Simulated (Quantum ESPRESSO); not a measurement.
# ZnSe (Stilleite): band edges against volume, part 2 of 3

How do the gap and the masses of ZnSe (Stilleite) follow its volume? The cell was relaxed beforehand at this level; its volume lies 2.0 % under that of the starting entry.

Quantum ESPRESSO 7.5; DFT PBEsol, scalar-relativistic, plane waves, GBRV ultrasoft pseudopotentials.

So far, gap (eV): step 4 (band edges, V/V0 = 1) 1.24; step 6 (cell volume -2.0 %) 1.32; step 8 (cell volume +2.0 %) 1.16.

## 10. Band edges, V/V0 = 0.96

bands.in reads:

```
&control
  verbosity = 'high'
   calculation = 'bands'
   prefix = 'x'
   outdir = './tmp'
   pseudo_dir = './pseudo'
/
&system
  nbnd = 21
   ibrav = 0
   nat = 2
   ntyp = 2
   ecutwfc = 45.0
   ecutrho = 270.0
   occupations = 'smearing'
   smearing = 'gaussian'
   degauss = 0.001
/
&electrons
  diago_full_acc = .true.
  diago_thr_init = 1.0d-9
   conv_thr = 1.0d-10
   mixing_beta = 0.7
   electron_maxstep = 100
/
ATOMIC_SPECIES
 Zn     65.3800  Zn.upf
 Se     78.9710  Se.upf
CELL_PARAMETERS angstrom
     0.000000000    2.776429460    2.776429460
     2.776429460    0.000000000    2.776429460
     2.776429460    2.776429460    0.000000000
ATOMIC_POSITIONS crystal
 Zn     0.000000000   0.000000000   0.000000000
 Se     0.750000000   0.750000000   0.750000000
K_POINTS crystal
 106
   0.000000000  0.000000000  0.000000000 1
   0.000000000  0.003535060  0.003535060 1
   0.003535060  0.000000000  0.003535060 1
   0.003535060  0.003535060  0.000000000 1
   0.002499665  0.002499665  0.004999329 1
  -0.002499665  0.002499665  0.000000000 1
   0.002499665  0.004999329  0.002499665 1
  -0.002499665  0.000000000  0.002499665 1
      [... 98 more points cut here ...]
```

Command:

```bash
> OMP_NUM_THREADS=1 mpirun -n 3 pw.x -nk 3 -in bands.in > bands.out
```

What it wrote:

```text
[banner, memory and clock lines left out]
Program PWSCF v.7.5

     Atomic positions and unit cell read from directory:
     ./tmp/x.save/

     Message from routine setup:
     using ibrav=0 with symmetry is DISCOURAGED, use correct ibrav instead

     G-vector sticks info

     bravais-lattice index     =            0
     lattice parameter (alat)  =       7.4199  a.u.
     unit-cell volume          =     288.8594 (a.u.)^3
     number of atoms/cell      =            2
     number of atomic types    =            2
     number of electrons       =        26.00
[...]
12.7815  17.0402  18.6525  18.6573  20.1024

          k =-0.0000 0.0050 0.0000 (  1459 PWs)   bands (ev):

[...]
12.7815  17.0402  18.6525  18.6573  20.1024

          k =-0.0000-0.0000 0.0050 (  1459 PWs)   bands (ev):

[...]
12.7815  17.0402  18.6525  18.6573  20.1024

     [... levels at further points cut ...]
          k = 0.0108-0.0108-0.0108 (  1459 PWs)   bands (ev):

  -118.0117 -72.3391 -72.3391 -72.3391  -6.6348   0.2672   0.2676   0.2676
     0.6980   0.6980   7.0352   7.0712   7.0712   8.5135  12.7775  12.7857
    12.7857  17.0568  18.6266  18.6266  20.0827

     XML data file, pseudopotentials, collected wavefunctions
```

It took 18 s on 3 MPI ranks of Intel Xeon at 2.80GHz (Skylake/Cascade Lake), shared host; peak memory 0.17 GiB.

Principal masses from central differences at 0.008 and 0.03 1/Å; none where several bands meet, where no mass tensor could be fitted or where the gap at the point is too small for a parabola; 0.04 and 0.08 1/Å away from Γ, extrapolated to zero step, since the plane-wave count jumps with k. Band extrema:

```
      band  point  k1  k2  k3  valleys in the zone  degeneracy  E - E_VBM (eV)  direct gap there (eV)  m1 (m_e)  m2 (m_e)  m3 (m_e)  DOS mass of one valley (m_e)  conductivity mass (m_e)  non-parabolicity (1/eV)
conduction      Γ   0   0   0                    1           1           1.406                  1.406    0.0989    0.0989    0.0989                        0.0989                   0.0989                     0.75
   valence      Γ   0   0   0                    1           3               0                  1.406         -         -         -                             -                        -                        -
```

The gap is 1.406 eV, +165 meV against the first member of the series.

## 11. Cell, V/V0 = 1.04

The cell differs from the one that the last finished run ended in (a 3.926 → 4.033 Å, b 3.926 → 4.033 Å, c 3.926 → 4.033 Å).

scf.in reads:

```
&control
   calculation = 'scf'
   prefix = 'x'
   outdir = './tmp'
   pseudo_dir = './pseudo'
   tprnfor = .true.
   tstress = .true.
/
&system
   ibrav = 0
   nat = 2
   ntyp = 2
   ecutwfc = 45.0
   ecutrho = 270.0
   occupations = 'smearing'
   smearing = 'gaussian'
   degauss = 0.001
/
&electrons
   conv_thr = 1.0d-10
   mixing_beta = 0.7
   electron_maxstep = 100
/
ATOMIC_SPECIES
 Zn     65.3800  Zn.upf
 Se     78.9710  Se.upf
CELL_PARAMETERS angstrom
     0.000000000    2.851504181    2.851504181
     2.851504181    0.000000000    2.851504181
     2.851504181    2.851504181    0.000000000
ATOMIC_POSITIONS crystal
 Zn     0.000000000   0.000000000   0.000000000
 Se     0.750000000   0.750000000   0.750000000
K_POINTS automatic
 6 6 6 0 0 0
```

Command:

```bash
> OMP_NUM_THREADS=1 mpirun -n 3 pw.x -nk 3 -in scf.in > scf.out
```

What it wrote:

```text
[banner, memory and clock lines left out]
Program PWSCF v.7.5

     Message from routine setup:
     using ibrav=0 with symmetry is DISCOURAGED, use correct ibrav instead

     G-vector sticks info

     bravais-lattice index     =            0
     lattice parameter (alat)  =       7.6206  a.u.
     unit-cell volume          =     312.9310 (a.u.)^3
     number of atoms/cell      =            2
     number of atomic types    =            2
[...]
Total force =     0.000000     Total SCF correction =     0.000000

     Computing stress (Cartesian axis) and pressure

          total   stress  (Ry/bohr**3)                   (kbar)     P=      -23.47
  -0.00015952  -0.00000000  -0.00000000          -23.47       -0.00       -0.00
   0.00000000  -0.00015952   0.00000000            0.00      -23.47        0.00
  -0.00000000   0.00000000  -0.00015952           -0.00        0.00      -23.47

     XML data file, charge density, pseudopotentials, collected wavefunctions
[key lines of the parts left out:]
!    total energy              =    -504.64200040 Ry
the Fermi energy is     6.5261 ev
convergence has been achieved in   8 iterations
```

Wall time 9.9 s (3 MPI ranks); peak memory 0.17 GiB; 29 s of CPU time.

The pressure is -2.35 GPa.

The run ends at a pressure of -2.35 GPa.

## 12. Band edges, V/V0 = 1.04

bands.in reads:

```
&control
  verbosity = 'high'
   calculation = 'bands'
   prefix = 'x'
   outdir = './tmp'
   pseudo_dir = './pseudo'
/
&system
  nbnd = 21
   ibrav = 0
   nat = 2
   ntyp = 2
   ecutwfc = 45.0
   ecutrho = 270.0
   occupations = 'smearing'
   smearing = 'gaussian'
   degauss = 0.001
/
&electrons
  diago_full_acc = .true.
  diago_thr_init = 1.0d-9
   conv_thr = 1.0d-10
   mixing_beta = 0.7
   electron_maxstep = 100
/
ATOMIC_SPECIES
 Zn     65.3800  Zn.upf
 Se     78.9710  Se.upf
CELL_PARAMETERS angstrom
     0.000000000    2.851504181    2.851504181
     2.851504181    0.000000000    2.851504181
     2.851504181    2.851504181    0.000000000
ATOMIC_POSITIONS crystal
 Zn     0.000000000   0.000000000   0.000000000
 Se     0.750000000   0.750000000   0.750000000
K_POINTS crystal
 106
   0.000000000  0.000000000  0.000000000 1
   0.000000000  0.003630648  0.003630648 1
   0.003630648  0.000000000  0.003630648 1
   0.003630648  0.003630648  0.000000000 1
   0.002567256  0.002567256  0.005134511 1
  -0.002567256  0.002567256  0.000000000 1
   0.002567256  0.005134511  0.002567256 1
  -0.002567256  0.000000000  0.002567256 1
      [... 98 more points cut here ...]
```

Command:

```bash
> OMP_NUM_THREADS=1 mpirun -n 3 pw.x -nk 3 -in bands.in > bands.out
```

What it wrote:

```text
[banner, memory and clock lines left out]
Program PWSCF v.7.5

     Atomic positions and unit cell read from directory:
     ./tmp/x.save/

     Message from routine setup:
     using ibrav=0 with symmetry is DISCOURAGED, use correct ibrav instead

     G-vector sticks info

     bravais-lattice index     =            0
     lattice parameter (alat)  =       7.6206  a.u.
     unit-cell volume          =     312.9310 (a.u.)^3
     number of atoms/cell      =            2
     number of atomic types    =            2
     number of electrons       =        26.00
[...]
11.7256  15.6453  17.3926  17.3971  18.8382

          k =-0.0000 0.0051 0.0000 (  1639 PWs)   bands (ev):

[...]
11.7256  15.6453  17.3926  17.3971  18.8382

          k =-0.0000-0.0000 0.0051 (  1639 PWs)   bands (ev):

[...]
11.7256  15.6453  17.3926  17.3971  18.8382

     [... levels at further points cut ...]
          k = 0.0111-0.0111-0.0111 (  1630 PWs)   bands (ev):

  -118.8830 -73.2115 -73.2115 -73.2115  -7.1880  -0.5126  -0.5125  -0.5125
    -0.1575  -0.1575   5.9404   5.9817   5.9817   7.1118  11.7206  11.7295
    11.7295  15.6622  17.3684  17.3684  18.8179

     XML data file, pseudopotentials, collected wavefunctions
```

The job ended after 23 s (3 MPI ranks; peak memory 0.17 GiB).

Principal masses from central differences at 0.008 and 0.03 1/Å; none where several bands meet, where no mass tensor could be fitted or where the gap at the point is too small for a parabola; 0.04 and 0.08 1/Å away from Γ, extrapolated to zero step, since the plane-wave count jumps with k. Band extrema:

```
      band  point  k1  k2  k3  valleys in the zone  degeneracy  E - E_VBM (eV)  direct gap there (eV)  m1 (m_e)  m2 (m_e)  m3 (m_e)  DOS mass of one valley (m_e)  conductivity mass (m_e)  non-parabolicity (1/eV)
conduction      Γ   0   0   0                    1           1           1.088                  1.088    0.0835    0.0835    0.0835                        0.0835                   0.0835                     0.93
   valence      Γ   0   0   0                    1           3               0                  1.088         -         -         -                             -                        -                        -
```

The gap is 1.088 eV, -153 meV against the first member of the series.

## 13. Cell, V/V0 = 0.94

The cell differs from the one that the last finished run ended in (a 4.033 → 3.899 Å, b 4.033 → 3.899 Å, c 4.033 → 3.899 Å).

Edit scf.in of step 11 so:

```diff
@@ -27,5 +27,5 @@
 CELL_PARAMETERS angstrom
-     0.000000000    2.851504181    2.851504181
-     2.851504181    0.000000000    2.851504181
-     2.851504181    2.851504181    0.000000000
+     0.000000000    2.757013234    2.757013234
+     2.757013234    0.000000000    2.757013234
+     2.757013234    2.757013234    0.000000000
 ATOMIC_POSITIONS crystal
```

Command:

```bash
> OMP_NUM_THREADS=1 mpirun -n 3 pw.x -nk 3 -in scf.in > scf.out
```

What it wrote:

```text
[banner, memory and clock lines left out]
Program PWSCF v.7.5

     Message from routine setup:
     using ibrav=0 with symmetry is DISCOURAGED, use correct ibrav instead

     G-vector sticks info

     bravais-lattice index     =            0
     lattice parameter (alat)  =       7.3681  a.u.
     unit-cell volume          =     282.8415 (a.u.)^3
     number of atoms/cell      =            2
     number of atomic types    =            2
[...]
Total force =     0.000000     Total SCF correction =     0.000000

     Computing stress (Cartesian axis) and pressure

          total   stress  (Ry/bohr**3)                   (kbar)     P=       47.41
   0.00032228   0.00000000  -0.00000000           47.41        0.00       -0.00
   0.00000000   0.00032228   0.00000000            0.00       47.41        0.00
  -0.00000000   0.00000000   0.00032228           -0.00        0.00       47.41

     XML data file, charge density, pseudopotentials, collected wavefunctions
[key lines of the parts left out:]
!    total energy              =    -504.63962216 Ry
the Fermi energy is     8.5456 ev
convergence has been achieved in   9 iterations
```

Elapsed: 6.6 s, on 3 MPI ranks; peak memory 0.17 GiB; 19 s of CPU time.

The pressure is 4.74 GPa.

The run ends at a pressure of 4.74 GPa.

## 14. Band edges, V/V0 = 0.94

bands.in reads:

```
&control
  verbosity = 'high'
   calculation = 'bands'
   prefix = 'x'
   outdir = './tmp'
   pseudo_dir = './pseudo'
/
&system
  nbnd = 21
   ibrav = 0
   nat = 2
   ntyp = 2
   ecutwfc = 45.0
   ecutrho = 270.0
   occupations = 'smearing'
   smearing = 'gaussian'
   degauss = 0.001
/
&electrons
  diago_full_acc = .true.
  diago_thr_init = 1.0d-9
   conv_thr = 1.0d-10
   mixing_beta = 0.7
   electron_maxstep = 100
/
ATOMIC_SPECIES
 Zn     65.3800  Zn.upf
 Se     78.9710  Se.upf
CELL_PARAMETERS angstrom
     0.000000000    2.757013234    2.757013234
     2.757013234    0.000000000    2.757013234
     2.757013234    2.757013234    0.000000000
ATOMIC_POSITIONS crystal
 Zn     0.000000000   0.000000000   0.000000000
 Se     0.750000000   0.750000000   0.750000000
K_POINTS crystal
 106
   0.000000000  0.000000000  0.000000000 1
   0.000000000  0.003510338  0.003510338 1
   0.003510338  0.000000000  0.003510338 1
   0.003510338  0.003510338  0.000000000 1
   0.002482184  0.002482184  0.004964368 1
  -0.002482184  0.002482184  0.000000000 1
   0.002482184  0.004964368  0.002482184 1
  -0.002482184  0.000000000  0.002482184 1
      [... 98 more points cut here ...]
```

Command:

```bash
> OMP_NUM_THREADS=1 mpirun -n 3 pw.x -nk 3 -in bands.in > bands.out
```

What it wrote:

```text
[banner, memory and clock lines left out]
Program PWSCF v.7.5

     Atomic positions and unit cell read from directory:
     ./tmp/x.save/

     Message from routine setup:
     using ibrav=0 with symmetry is DISCOURAGED, use correct ibrav instead

     G-vector sticks info

     bravais-lattice index     =            0
     lattice parameter (alat)  =       7.3681  a.u.
     unit-cell volume          =     282.8415 (a.u.)^3
     number of atoms/cell      =            2
     number of atomic types    =            2
     number of electrons       =        26.00
[...]
13.0722  17.4240  18.9997  19.0046  20.4486

          k =-0.0000 0.0050 0.0000 (  1459 PWs)   bands (ev):

[...]
13.0722  17.4240  18.9997  19.0046  20.4486

          k =-0.0000-0.0000 0.0050 (  1459 PWs)   bands (ev):

[...]
13.0722  17.4240  18.9997  19.0046  20.4486

     [... levels at further points cut ...]
          k = 0.0107-0.0107-0.0107 (  1459 PWs)   bands (ev):

  -117.7753 -72.1027 -72.1027 -72.1027  -6.4842   0.4776   0.4779   0.4779
     0.9296   0.9296   7.3398   7.3748   7.3748   8.9028  13.0685  13.0764
    13.0764  17.4405  18.9734  18.9734  20.4292

     XML data file, pseudopotentials, collected wavefunctions
```

Elapsed: 15 s, on 3 MPI ranks; peak memory 0.17 GiB; 43 s of CPU time.

Principal masses from central differences at 0.008 and 0.03 1/Å; none where several bands meet, where no mass tensor could be fitted or where the gap at the point is too small for a parabola; 0.04 and 0.08 1/Å away from Γ, extrapolated to zero step, since the plane-wave count jumps with k. Band extrema:

```
      band  point  k1  k2  k3  valleys in the zone  degeneracy  E - E_VBM (eV)  direct gap there (eV)  m1 (m_e)  m2 (m_e)  m3 (m_e)  DOS mass of one valley (m_e)  conductivity mass (m_e)  non-parabolicity (1/eV)
conduction      Γ   0   0   0                    1           1           1.493                  1.493     0.103     0.103     0.103                         0.103                    0.103                     0.72
   valence      Γ   0   0   0                    1           3               0                  1.493         -         -         -                             -                        -                        -
```

The gap is 1.493 eV, +251 meV against the first member of the series.

## 15. Cell, V/V0 = 1.06

The cell differs from the one that the last finished run ended in (a 3.899 → 4.058 Å, b 3.899 → 4.058 Å, c 3.899 → 4.058 Å).

Edit scf.in of step 13 so:

```diff
@@ -27,5 +27,5 @@
 CELL_PARAMETERS angstrom
-     0.000000000    2.757013234    2.757013234
-     2.757013234    0.000000000    2.757013234
-     2.757013234    2.757013234    0.000000000
+     0.000000000    2.869667118    2.869667118
+     2.869667118    0.000000000    2.869667118
+     2.869667118    2.869667118    0.000000000
 ATOMIC_POSITIONS crystal
```

Command:

```bash
> OMP_NUM_THREADS=1 mpirun -n 3 pw.x -nk 3 -in scf.in > scf.out
```

What it wrote:

```text
[banner, memory and clock lines left out]
Program PWSCF v.7.5

     Message from routine setup:
     using ibrav=0 with symmetry is DISCOURAGED, use correct ibrav instead

     G-vector sticks info

     bravais-lattice index     =            0
     lattice parameter (alat)  =       7.6691  a.u.
     unit-cell volume          =     318.9489 (a.u.)^3
     number of atoms/cell      =            2
     number of atomic types    =            2
[...]
Total force =     0.000000     Total SCF correction =     0.000000

     Computing stress (Cartesian axis) and pressure

          total   stress  (Ry/bohr**3)                   (kbar)     P=      -33.53
  -0.00022793   0.00000000  -0.00000000          -33.53        0.00       -0.00
   0.00000000  -0.00022793   0.00000000            0.00      -33.53        0.00
  -0.00000000   0.00000000  -0.00022793           -0.00        0.00      -33.53

     XML data file, charge density, pseudopotentials, collected wavefunctions
[key lines of the parts left out:]
!    total energy              =    -504.64094047 Ry
the Fermi energy is     6.1652 ev
convergence has been achieved in   8 iterations
```

It took 8.8 s on 3 MPI ranks; peak memory 0.19 GiB.

The pressure is -3.35 GPa.

The run ends at a pressure of -3.35 GPa.

## 16. Band edges, V/V0 = 1.06

bands.in reads:

```
&control
  verbosity = 'high'
   calculation = 'bands'
   prefix = 'x'
   outdir = './tmp'
   pseudo_dir = './pseudo'
/
&system
  nbnd = 21
   ibrav = 0
   nat = 2
   ntyp = 2
   ecutwfc = 45.0
   ecutrho = 270.0
   occupations = 'smearing'
   smearing = 'gaussian'
   degauss = 0.001
/
&electrons
  diago_full_acc = .true.
  diago_thr_init = 1.0d-9
   conv_thr = 1.0d-10
   mixing_beta = 0.7
   electron_maxstep = 100
/
ATOMIC_SPECIES
 Zn     65.3800  Zn.upf
 Se     78.9710  Se.upf
CELL_PARAMETERS angstrom
     0.000000000    2.869667118    2.869667118
     2.869667118    0.000000000    2.869667118
     2.869667118    2.869667118    0.000000000
ATOMIC_POSITIONS crystal
 Zn     0.000000000   0.000000000   0.000000000
 Se     0.750000000   0.750000000   0.750000000
K_POINTS crystal
 106
   0.000000000  0.000000000  0.000000000 1
   0.000000000  0.003653774  0.003653774 1
   0.003653774  0.000000000  0.003653774 1
   0.003653774  0.003653774  0.000000000 1
   0.002583608  0.002583608  0.005167216 1
  -0.002583608  0.002583608  0.000000000 1
   0.002583608  0.005167216  0.002583608 1
  -0.002583608  0.000000000  0.002583608 1
      [... 98 more points cut here ...]
```

Command:

```bash
> OMP_NUM_THREADS=1 mpirun -n 3 pw.x -nk 3 -in bands.in > bands.out
```

What it wrote:

```text
[banner, memory and clock lines left out]
Program PWSCF v.7.5

     Atomic positions and unit cell read from directory:
     ./tmp/x.save/

     Message from routine setup:
     using ibrav=0 with symmetry is DISCOURAGED, use correct ibrav instead

     G-vector sticks info

     bravais-lattice index     =            0
     lattice parameter (alat)  =       7.6691  a.u.
     unit-cell volume          =     318.9489 (a.u.)^3
     number of atoms/cell      =            2
     number of atomic types    =            2
     number of electrons       =        26.00
[...]
11.4854  15.3279  17.1063  17.1108  18.5492

          k =-0.0000 0.0052 0.0000 (  1639 PWs)   bands (ev):

[...]
11.4854  15.3279  17.1063  17.1108  18.5492

          k =-0.0000-0.0000 0.0052 (  1639 PWs)   bands (ev):

[...]
11.4854  15.3279  17.1063  17.1108  18.5492

     [... levels at further points cut ...]
          k = 0.0112-0.0112-0.0112 (  1639 PWs)   bands (ev):

  -119.0842 -73.4129 -73.4129 -73.4129  -7.3154  -0.6938  -0.6936  -0.6936
    -0.3553  -0.3553   5.6940   5.7369   5.7369   6.7962  11.4801  11.4892
    11.4892  15.3450  17.0825  17.0825  18.5288

     XML data file, pseudopotentials, collected wavefunctions
```

Run time: 23 s. Hardware: 3 MPI ranks; peak memory 0.19 GiB.

Principal masses from central differences at 0.008 and 0.03 1/Å; none where several bands meet, where no mass tensor could be fitted or where the gap at the point is too small for a parabola; 0.04 and 0.08 1/Å away from Γ, extrapolated to zero step, since the plane-wave count jumps with k. Band extrema:

```
      band  point  k1  k2  k3  valleys in the zone  degeneracy  E - E_VBM (eV)  direct gap there (eV)  m1 (m_e)  m2 (m_e)  m3 (m_e)  DOS mass of one valley (m_e)  conductivity mass (m_e)  non-parabolicity (1/eV)
conduction      Γ   0   0   0                    1           1           1.016                  1.016    0.0797    0.0797    0.0797                        0.0797                   0.0797                     0.99
   valence      Γ   0   0   0                    1           3               0                  1.016         -         -         -                             -                        -                        -
```

The gap is 1.016 eV, -226 meV against the first member of the series.

[end of part 2 of 3]

[Launcher and loader lines and one remark on files are left out of these logs.]

[Logs are printed without paths, hosts, clocks, repeated set-up lines and the standing remarks that a program may print on its own settings, such as how far it seeks lower states.]

[Hosts, paths, dates, database ids (printed as entryN), source tags and the programs' standing remarks are cut or masked in the printed files.]
